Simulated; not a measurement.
Records of electronic-structure calculations.

### GaP (P6_3mc): from the cell to its phonons

Symmetry: P6_3mc, No. 186, hexagonal system. Conventional cell: a = 3.799 Å, b = 3.799 Å, c = 6.265 Å, α = 90.00°, β = 90.00°, γ = 120.00°. Nearest to Ga lie 4 P at 2.33 to 2.34 Å. Nearest to P lie 4 Ga at 2.33 to 2.34 Å. Farther neighbours are not listed.

```xyz
4
Lattice="3.7991 0.0000 0.0000 -1.8995 3.2901 0.0000 0.0000 0.0000 6.2652" Properties=species:S:1:pos:R:3 pbc="T T T"
Ga    1.8995    1.0967    3.1333
Ga    0.0000    2.1934    0.0007
P     1.8995    1.0967    5.4751
P     0.0000    2.1934    2.3425
```

- method: DFT LDA, scalar-relativistic, plane waves, PAW; PAW set soft_1
- program: unnamed code
- settings of one run: cutoff 420 eV, 9×9×4 k-mesh, fixed occupations, PAW set soft 1
- cost: 3 runs, 2.2 min in all on 4 threads of AMD EPYC (Zen 3), shared host (the runs of this entry)
- notes: The PAW files were made for PBE and serve the other functionals too. These are harmonic frequencies at zero temperature: anharmonic shifts, linewidths and thermal expansion are left out.
- space group after relaxation (within 0.01 Å): P6_3mc
- volume per atom: 19.6 Å³
- gap on the k-mesh: 1.29 eV
- highest optical mode at the zone centre (no LO-TO term): 374 cm⁻¹
- lowest optical zone-centre mode: 75.6 cm⁻¹
- imaginary modes at Γ (the only wavevector solved): none

The structure is stable against zone-centre distortions, since no mode there is imaginary; other wavevectors were not solved, so zone-boundary instabilities are untested. Without the field, the optical modes at Γ span 76 to 374 cm⁻¹.

[Logs are printed without paths, hosts, clocks, repeated set-up lines and the standing remarks that a program may print on its own settings, such as how far it seeks lower states.]

[Hosts, paths, dates, database ids (printed as entryN), source tags and the programs' standing remarks are cut or masked in the printed files.]
